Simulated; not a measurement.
## AlN (F-43m) under uniaxial strain along [110]

Wanted: the shifts of the zone-centre modes of AlN (F-43m) with strain.

Calculated with an electronic-structure code; DFT PBE, scalar-relativistic, plane waves, PAW; PAW set soft_1.

### 1. Starting point

It takes space group F-43m (No. 216, cubic). The conventional cell has a = 4.368 Å, b = 4.368 Å, c = 4.368 Å, α = 90.00°, β = 90.00°, γ = 90.00°. N has 4 Al at 1.89 Å nearest. Al has 4 N at 1.89 Å nearest. Farther neighbours and most contacts between anions are not listed.

### 2. Relaxation

Harmonic phonons are second derivatives at a point where the forces vanish, and they are wanted at zero stress, so atoms and cell are relaxed first.

The input, input.yaml:

```yaml
crystal:
  lattice:
    - [0.0, 2.1839935596, 2.1839935596]
    - [2.1839935596, 0.0, 2.1839935596]
    - [2.1839935596, 2.1839935596, 0.0]
  atoms:
    - { symbol: "N", position: [0.25, 0.25, 0.25] }
    - { symbol: Al, position: [0.0, 0.0, 0.0] }
kpoints:
  mp_grid: { grid: [10, 10, 10] }
hamiltonian:
  xc: pbe
  pseudopotentials: { kind: paw, paw: { folder: soft_1 } }
scf:
  occupations: { method: gaussian, width: 0.02 }
output:
  forces: true
  stress: true
  eigenvalues: true
relax:
  adjacent_minimum: "off"
  f_tol: 0.005
  max_steps: 80
  cell: { stress_tol: 0.05 }
```

Launch:

```console
$ dft run input.yaml --threads 4 --pin off --max-ram 10240MiB --backend cpu --events-out ev --progress --plain --runs-dir out
```

Numbers of over 12 decimals in the logs are rounded to 6 here.

Log:

```text
Engine: dft, aarch64-unknown-linux-gnu
Pseudopotentials: kind: paw
Pseudopotential: N, paw, valence charge 5, recommended cutoff 420 eV (normal), soft_1/N.paw
Pseudopotential: Al, paw, valence charge 3, recommended cutoff 420 eV (normal), soft_1/Al.paw
Functional definition: PBE
  parameter kappa = 0.804
  parameter beta = 0.066725
  exchange = pbe_x(kappa = kappa, mu = beta*pi^2/3)
  correlation = pbe_c(beta = beta)
Crystal: 2 atoms, lattice volume = 20.835 Å³
Basis set: ecut = 420 eV, 411 PW (Γ), exchange–correlation on 48×48×48 points (8 copies of the dense FFT grid, shifted against one another)
Bands: 8, of which v1, the nominal top of the filled ones, is band 4 counted from 1 (3 counted from 0)
Symmetry: 24 space group operations
Space group: F-43m (ITA 216), of the structure as read, at distance tolerance 2.8e-5 Å
k-points: 47 of 1000 (time reversal used)
Non-local potential: N, projectors of the file, l = 0: 2, l = 1: 2, l = 2: 1
Non-local potential: Al, projectors of the file, l = 0: 2, l = 1: 2, l = 2: 1
PAW form: soft (Blöchl's): semilocal exchange-correlation on the pseudo side does not see the compensation charge
PAW one-centre angular grid: N, 110 points (default); XC on 64 Gauss nodes
PAW one-centre angular grid: Al, 110 points (default); XC on 64 Gauss nodes
Initial density: superposition of atomic densities (chi_scale 0.1, normalization cell, long waves kept (reshape's long-wave potential 0.00 eV rms))
Initial wavefunctions: pseudopotential atomic-orbital guess
Functional: x = pbe(κ = 0.804, μ = 0.219515), c = pbe(β = 0.066725)
SCF iter   1: F=—  HF=-925.659203 eV  |F-HF|=—  |Δ(HF+E_count)|=         —  Δρ=1.39e-1  dr2=4.93e0  ethr=3.10e-3  ⟨swp⟩=4.4  Hψ=2712  notcnv=0
preconditioner: auto → none  [insulator: Δε(μ)=5.460 eV  Ē_g=16.565 eV  σ=0.020 eV  W_gap=1.00  n_scr=0 (ndim 8)  ℏωp=23.0 eV  f_vac=0.000  D(μ)=0.00/eV (n_scr^D=0)  ε∞_Penn≈2.9]
SCF iter   2: F=—  HF=-924.427861 eV  |F-HF|=—  |Δ(HF+E_count)|=    1.23e0  Δρ=7.75e-2  dr2=7.48e-1  ethr=3.10e-3  ⟨swp⟩=3.1  Hψ=1262  notcnv=0
SCF iter   3: F=—  HF=-924.216496 eV  |F-HF|=—  |Δ(HF+E_count)|=   2.11e-1  Δρ=2.34e-2  dr2=5.67e-2  ethr=3.10e-3  ⟨swp⟩=2.4  Hψ=919  notcnv=0
SCF iter   4: F=—  HF=-924.209574 eV  |F-HF|=—  |Δ(HF+E_count)|=   6.92e-3  Δρ=1.50e-3  dr2=2.56e-4  ethr=7.09e-4  ⟨swp⟩=2.0  Hψ=604  notcnv=0
SCF iter   5: F=—  HF=-924.209493 eV  |F-HF|=—  |Δ(HF+E_count)|=   8.10e-5  Δρ=4.15e-4  dr2=9.63e-6  ethr=3.20e-6  ⟨swp⟩=2.8  Hψ=559  notcnv=0
SCF iter   6: F=—  HF=-924.209469 eV  |F-HF|=—  |Δ(HF+E_count)|=   2.43e-5  Δρ=3.36e-5  dr2=1.47e-7  ethr=1.20e-7  ⟨swp⟩=2.0  Hψ=564  notcnv=0
SCF iter   7: F=-924.209469 eV  HF=-924.209469 eV  |F-HF|=3.40e-9  |Δ(HF+E_count)|=   5.94e-8  Δρ=4.49e-6  dr2=2.59e-9  ethr=1.25e-9  ⟨swp⟩=4.9  Hψ=1788  notcnv=0
SCF 1 converged in 7 iterations: F = -924.209469 eV  dr2 = 2.59e-9
  greatest PAW one-centre occupation: 0.790 electrons in one spin orbital (limit 2), on the N atom at site 0 (counted from 0), in its partial waves of l = 0
relax step   1: F+E_penalty+E_count = -924.20946889 eV  Δ(F+E_penalty+E_count) = +0.000e0 eV  max|allowed force component| = 1.989e-16 eV/Å  Δτ_max = 0.0000 Å  P = +4.777 GPa  Ω = 20.835 Å³  (7 SCF iters, dr2 threshold 1.00e-7 eV, accepted)
Crystal: 2 atoms, lattice volume = 21.077 Å³
Initial density: handed on by an earlier stage of this run
Initial wavefunctions: those handed on with the density
iter 1 solved again at ethr=2.16e-5 eV; its pass at ethr=3.10e-3 eV (dr2=1.73e-3 eV) is discarded
SCF iter   1: F=—  HF=-924.214985 eV  |F-HF|=—  |Δ(HF+E_count)|=         —  Δρ=2.67e-3  dr2=1.73e-3  ethr=2.16e-5  ⟨swp⟩=1.0  Hψ=3130  notcnv=0
preconditioner: auto → none  [insulator: Δε(μ)=3.281 eV  Ē_g=15.273 eV  σ=0.020 eV  W_gap=1.00  n_scr=0 (ndim 8)  ℏωp=22.9 eV  f_vac=0.000  D(μ)=0.00/eV (n_scr^D=0)  ε∞_Penn≈3.2]
SCF iter   2: F=—  HF=-924.214545 eV  |F-HF|=—  |Δ(HF+E_count)|=   4.40e-4  Δρ=1.24e-3  dr2=2.26e-4  ethr=2.16e-5  ⟨swp⟩=2.2  Hψ=715  notcnv=0
SCF iter   3: F=—  HF=-924.214473 eV  |F-HF|=—  |Δ(HF+E_count)|=   7.13e-5  Δρ=2.55e-4  dr2=9.66e-6  ethr=2.83e-6  ⟨swp⟩=2.6  Hψ=541  notcnv=0
SCF iter   4: F=—  HF=-924.214445 eV  |F-HF|=—  |Δ(HF+E_count)|=   2.80e-5  Δρ=2.07e-5  dr2=4.48e-8  ethr=2.50e-9  ⟨swp⟩=3.1  Hψ=1587  notcnv=0
SCF iter   5: F=-924.214445 eV  HF=-924.214445 eV  |F-HF|=6.15e-10  |Δ(HF+E_count)|=   4.16e-8  Δρ=1.91e-6  dr2=4.43e-10  ethr=5.60e-10  ⟨swp⟩=1.4  Hψ=1183  notcnv=0
SCF 2 converged in 5 iterations: F = -924.214445 eV  dr2 = 4.43e-10
  greatest PAW one-centre occupation: 0.789 electrons in one spin orbital (limit 2), on the N atom at site 0 (counted from 0), in its partial waves of l = 0
relax step   2: F+E_penalty+E_count = -924.21444547 eV  Δ(F+E_penalty+E_count) = -4.977e-3 eV  max|allowed force component| = 6.014e-17 eV/Å  Δτ_max = 0.0000 Å  P = +2.337 GPa  Ω = 21.077 Å³  energy of the carried Pulay correction = -3.999e-4 eV  (5 SCF iters, dr2 threshold 2.00e-7 eV, accepted)
Crystal: 2 atoms, lattice volume = 21.315 Å³
iter 1 solved again at ethr=2.00e-5 eV; its pass at ethr=3.10e-3 eV (dr2=1.60e-3 eV) is discarded
SCF iter   1: F=—  HF=-924.216327 eV  |F-HF|=—  |Δ(HF+E_count)|=         —  Δρ=2.54e-3  dr2=1.61e-3  ethr=2.00e-5  ⟨swp⟩=1.0  Hψ=3099  notcnv=0
preconditioner: auto → none  [insulator: Δε(μ)=3.276 eV  Ē_g=15.165 eV  σ=0.020 eV  W_gap=1.00  n_scr=0 (ndim 8)  ℏωp=22.7 eV  f_vac=0.000  D(μ)=0.00/eV (n_scr^D=0)  ε∞_Penn≈3.3]
SCF iter   2: F=—  HF=-924.215925 eV  |F-HF|=—  |Δ(HF+E_count)|=   4.02e-4  Δρ=1.21e-3  dr2=2.18e-4  ethr=2.00e-5  ⟨swp⟩=2.2  Hψ=714  notcnv=0
SCF iter   3: F=—  HF=-924.215857 eV  |F-HF|=—  |Δ(HF+E_count)|=   6.85e-5  Δρ=2.46e-4  dr2=9.25e-6  ethr=2.72e-6  ⟨swp⟩=2.6  Hψ=541  notcnv=0
SCF iter   4: F=—  HF=-924.215831 eV  |F-HF|=—  |Δ(HF+E_count)|=   2.57e-5  Δρ=1.98e-5  dr2=4.19e-8  ethr=2.50e-9  ⟨swp⟩=3.0  Hψ=1563  notcnv=0
SCF iter   5: F=-924.215831 eV  HF=-924.215831 eV  |F-HF|=6.14e-10  |Δ(HF+E_count)|=   4.08e-8  Δρ=1.87e-6  dr2=4.37e-10  ethr=5.24e-10  ⟨swp⟩=1.4  Hψ=1182  notcnv=0
SCF 3 converged in 5 iterations: F = -924.215831 eV  dr2 = 4.37e-10
  greatest PAW one-centre occupation: 0.788 electrons in one spin orbital (limit 2), on the N atom at site 0 (counted from 0), in its partial waves of l = 0
relax step   3: F+E_penalty+E_count = -924.21583132 eV  Δ(F+E_penalty+E_count) = -1.386e-3 eV  max|allowed force component| = 1.226e-16 eV/Å  Δτ_max = 0.0000 Å  P = +0.071 GPa  Ω = 21.315 Å³  energy of the carried Pulay correction = -7.872e-4 eV  (5 SCF iters, dr2 threshold 2.00e-7 eV, accepted)
[...]
relax step   4: F+E_penalty+E_count = -924.21582084 eV  Δ(F+E_penalty+E_count) = +1.048e-5 eV  max|allowed force component| = 1.272e-16 eV/Å  Δτ_max = 0.0000 Å  P = +0.002 GPa  Ω = 21.323 Å³  energy of the carried Pulay correction = -7.994e-4 eV  (3 SCF iters, dr2 threshold 1.25e-8 eV, accepted)
[...]
relax step   5: F+E_penalty+E_count = -924.21673832 eV  Δ(F+E_penalty+E_count) = -9.175e-4 eV  max|allowed force component| = 1.411e-16 eV/Å  Δτ_max = 0.0000 Å  P = +0.089 GPa  Ω = 21.323 Å³  stress off target by 8.86e-2 GPa  SCF on the basis re-selected at this cell (its energy is not comparable with the rows above)  (6 SCF iters)
[...]
relax step   6: F+E_penalty+E_count = -924.21672523 eV  Δ(F+E_penalty+E_count) = +1.309e-5 eV  max|allowed force component| = 1.180e-16 eV/Å  Δτ_max = 0.0000 Å  P = +0.001 GPa  Ω = 21.333 Å³  energy of the carried Pulay correction = -1.576e-5 eV  (3 SCF iters, dr2 threshold 1.96e-8 eV, accepted)
iter 1 solved again at ethr=6.24e-8 eV; its pass at ethr=3.10e-3 eV (dr2=4.99e-6 eV) is discarded
SCF iter   1: F=—  HF=-924.216823 eV  |F-HF|=—  |Δ(HF+E_count)|=         —  Δρ=1.50e-5  dr2=1.93e-8  ethr=6.24e-8  ⟨swp⟩=2.9  Hψ=3855  notcnv=0
preconditioner: auto → none  [insulator: Δε(μ)=3.311 eV  Ē_g=15.174 eV  σ=0.020 eV  W_gap=1.00  n_scr=0 (ndim 8)  ℏωp=22.7 eV  f_vac=0.000  D(μ)=0.00/eV (n_scr^D=0)  ε∞_Penn≈3.2]
SCF iter   2: F=—  HF=-924.216798 eV  |F-HF|=—  |Δ(HF+E_count)|=   2.45e-5  Δρ=6.57e-6  dr2=5.29e-9  ethr=2.41e-10  ⟨swp⟩=2.0  Hψ=564  notcnv=0
SCF iter   3: F=—  HF=-924.216798 eV  |F-HF|=—  |Δ(HF+E_count)|=   2.27e-9  Δρ=4.80e-6  dr2=4.00e-9  ethr=6.61e-11  ⟨swp⟩=2.0  Hψ=546  notcnv=0
SCF iter   4: F=—  HF=-924.216798 eV  |F-HF|=—  |Δ(HF+E_count)|=   1.15e-9  Δρ=5.78e-7  dr2=4.06e-11  ethr=5.00e-11  ⟨swp⟩=2.4  Hψ=541  notcnv=0
SCF iter   5: F=-924.216798 eV  HF=-924.216798 eV  |F-HF|=2.61e-12  |Δ(HF+E_count)|=  2.00e-11  Δρ=1.27e-7  dr2=1.44e-12  ethr=1.00e-12  ⟨swp⟩=5.0  Hψ=1273  notcnv=0
SCF 7 converged in 5 iterations: F = -924.216798 eV  dr2 = 1.44e-12
relax step   7: F+E_penalty+E_count = -924.21679826 eV  Δ(F+E_penalty+E_count) = -7.303e-5 eV  max|allowed force component| = 1.041e-16 eV/Å  Δτ_max = 0.0000 Å  P = +0.002 GPa  Ω = 21.333 Å³  stress off target by 1.86e-3 GPa  SCF on the basis re-selected at this cell (its energy is not comparable with the rows above)  (5 SCF iters)
basis re-selected at this cell: Δ(F+E_penalty+E_count) = -7.303e-5 eV, ΔP = +0.001 GPa vs the last step (what re-selecting the basis moved, of the pressure what is left beyond the Pulay correction that the steps carried, after the strain that the cell walked since its last selection, with what the two solves' SCF thresholds leave and, on support functions, any second-order correction that the steps lacked; it is no m [...]
SCF converged after 5 iterations
Free energy (F): -924.216798 eV
Harris-Foulkes:  -924.216798 eV  (|F-HF|=2.61e-12)
Internal energy: -924.216798 eV  (E = F + TS)
E sigma→0 (E₀):  -924.216798 eV
Fermi energy:    8.374594 eV
--- Per-component energies (eV) ---
  E_band       = 13.722957
  E_kinetic    = 155.713856
  E_local      = -211.344865  (includes V_loc(G=0)·N_el)
  E_nonlocal   = 44.471343
  E_hartree    = 77.731775
  E_xc         = -98.764168
  E_vxc        = -106.612090  (∫ρ·V_xc dr)
  E_paw        = -597.748315  (= ΣΔE_a)
  E_vpaw       = -23.969673  (= ΣTr[D̂ρ^β])
  E_aug_tail   = 0.000843  (compensation charges beyond the density's cutoff)
  E_ewald      = -294.277267
  E_smearing   = -0.000000  (= −TS)
  E_closure    = 0.000000  (closes the sum)
  Σ components = -924.216798   (vs F -924.216798, Δ=0.00e0)
--- Forces (eV/Å), atoms counted from 1 ---
  atom   1  N      0.00000000     0.00000000     0.00000000
  atom   2  Al     0.00000000    -0.00000000    -0.00000000
  max |Σ_I F_I| component: 8.79e-17 eV/Å
--- Stress (GPa, compression-positive) ---
        0.001857       0.000000       0.000000
        0.000000       0.001857       0.000000
        0.000000       0.000000       0.001857
  P = ⅓ Tr σ = 0.0019 GPa (0.019 kbar)
--- Band table (eV; the first three rows and the last of 47) ---
  k-point 0: bands = ["-8.1097", "6.7189", "6.7189", "6.7189", "10.6994", "19.0659", "19.0659", "19.0659"]
  k-point 1: bands = ["-7.9678", "5.9082", "6.6679", "6.6679", "11.3684", "18.6778", "19.1953", "19.1953"]
  k-point 2: bands = ["-7.5644", "4.3264", "6.5409", "6.5409", "12.4970", "17.8824", "19.1352", "19.1352"]
  k-point 46: bands = ["-5.4784", "2.7029", "3.6875", "4.1568", "12.3864", "17.4063", "18.8659", "19.0645"]
--- Relaxed structure (5 steps of the walk, 5 accepted, 2 SCFs on fresh bases) ---
  F+E_penalty+E_count = -924.21679826 eV   max|allowed force component| = 1.041e-16 eV/Å   (the final SCF, on the basis selected at the relaxed cell)
  cell:  # Å, volume = 21.3326 Å³
    - [0, 2.201258, 2.201258]
    - [2.201258, 0, 2.201258]
    - [2.201258, 2.201258, 0]
  atoms:
    - { symbol: N, position: [0.25, 0.25, 0.25] }
    - { symbol: Al, position: [0, 0, 0] }
```

Run time: 2.1 s. Hardware: 4 threads of Arm Neoverse V2, shared host; peak memory 0.28 GiB.

The steps of the relaxation:

```tsv
step	energy less that of the first step (eV)	largest force component (eV/Å)	pressure (GPa)	volume (Å³)
1	0.0000	0.0000	4.78	20.83
2	-0.0050	0.0000	2.34	21.08
3	-0.0064	0.0000	0.07	21.32
4	-0.0064	0.0000	0.00	21.32
5*	-0.0073	0.0000	0.09	21.32
6	-0.0073	0.0000	0.00	21.33
7*	-0.0073	0.0000	0.00	21.33
```

Relaxation steps marked * repeat the geometry before them on a plane-wave basis chosen anew for their cell, so energy and pressure can jump there.

Forces are held to the 24 operations that the run works with; a distortion that breaks them can't arise in this run.

```tsv
conventional cell, symmetrised	before	after	change
a (Å)	4.368	4.403	+0.8 %
b (Å)	4.368	4.403	+0.8 %
c (Å)	4.368	4.403	+0.8 %
volume (Å³/atom)	10.42	10.67	+2.4 %
```

The relaxed structure:

```xyz
2
Lattice="0.0000 2.2013 2.2013 2.2013 0.0000 2.2013 2.2013 2.2013 0.0000" Properties=species:S:1:pos:R:3 pbc="T T T"
N     1.1006    1.1006    1.1006
Al    0.0000    0.0000    0.0000
```

This step gave:

* pressure: 0.001857 GPa
* gap on the k-mesh: 3.311 eV
* volume per atom: 10.67 Å³

In this step the volume went from 10.42 to 10.67 Å³/atom.

### 3. Tight relaxation

Phonons need small forces and stress, so the relaxation is finished with tight tolerances on 12×12×12 k points.

input.yaml, the sections that differ from step 2:

```yaml
crystal:
  lattice:
    - [0.0, 2.2012582252, 2.2012582252]
    - [2.2012582252, 0.0, 2.2012582252]
    - [2.2012582252, 2.2012582252, 0.0]
  atoms:
    - { symbol: "N", position: [0.25, 0.25, 0.25] }
    - { symbol: Al, position: [0.0, 0.0, 0.0] }
kpoints:
  mp_grid: { grid: [12, 12, 12] }
scf:
  occupations: { method: fixed }
relax:
  adjacent_minimum: "off"
  f_tol: 0.001
  max_steps: 60
  cell: { stress_tol: 0.01 }
# hamiltonian, output: as in step 2
```

Log:

```text
[...]
Crystal: 2 atoms, lattice volume = 21.333 Å³
Basis set: ecut = 420 eV, 411 PW (Γ), exchange–correlation on 48×48×48 points (8 copies of the dense FFT grid, shifted against one another)
Bands: 8, of which v1, the nominal top of the filled ones, is band 4 counted from 1 (3 counted from 0)
Symmetry: 24 space group operations
[...]
k-points: 72 of 1728 (time reversal used)
[...]
P = ⅓ Tr σ = -0.0006 GPa (-0.006 kbar)
--- Band table (eV; the first three rows and the last of 72) ---
[...]
--- Relaxed structure (1 steps of the walk, 1 accepted, 1 SCFs on fresh bases) ---
[...]
cell:  # Å, volume = 21.3326 Å³
    - [0.0, 2.2012582252, 2.2012582252]
    - [2.2012582252, 0.0, 2.2012582252]
    - [2.2012582252, 2.2012582252, 0.0]
  atoms:
    - { symbol: N, position: [0.25, 0.25, 0.25] }
    - { symbol: Al, position: [0.0, 0.0, 0.0] }
[key lines of the parts left out:]
SCF converged after 6 iterations
Free energy (F): -924.216748 eV
Fermi energy:    6.718832 eV
```

Wall time 0.98 s (4 threads); peak memory 0.28 GiB; 3.4 s of CPU time.

Little changed from the start: no atom moved by 0.005 Å and no cell edge by 0.1 %.

This step gave:

- pressure: -6.41e-4 GPa

The forces vanish by symmetry and the pressure is -0.001 GPa, within the tolerances set. The cell now holds 10.67 Å³/atom.

[end of part 1 of 3]

[Logs are printed without paths, hosts, clocks, repeated set-up lines and the standing remarks that a program may print on its own settings, such as how far it seeks lower states.]

[Hosts, paths, dates, database ids (printed as entryN), source tags and the programs' standing remarks are cut or masked in the printed files.]
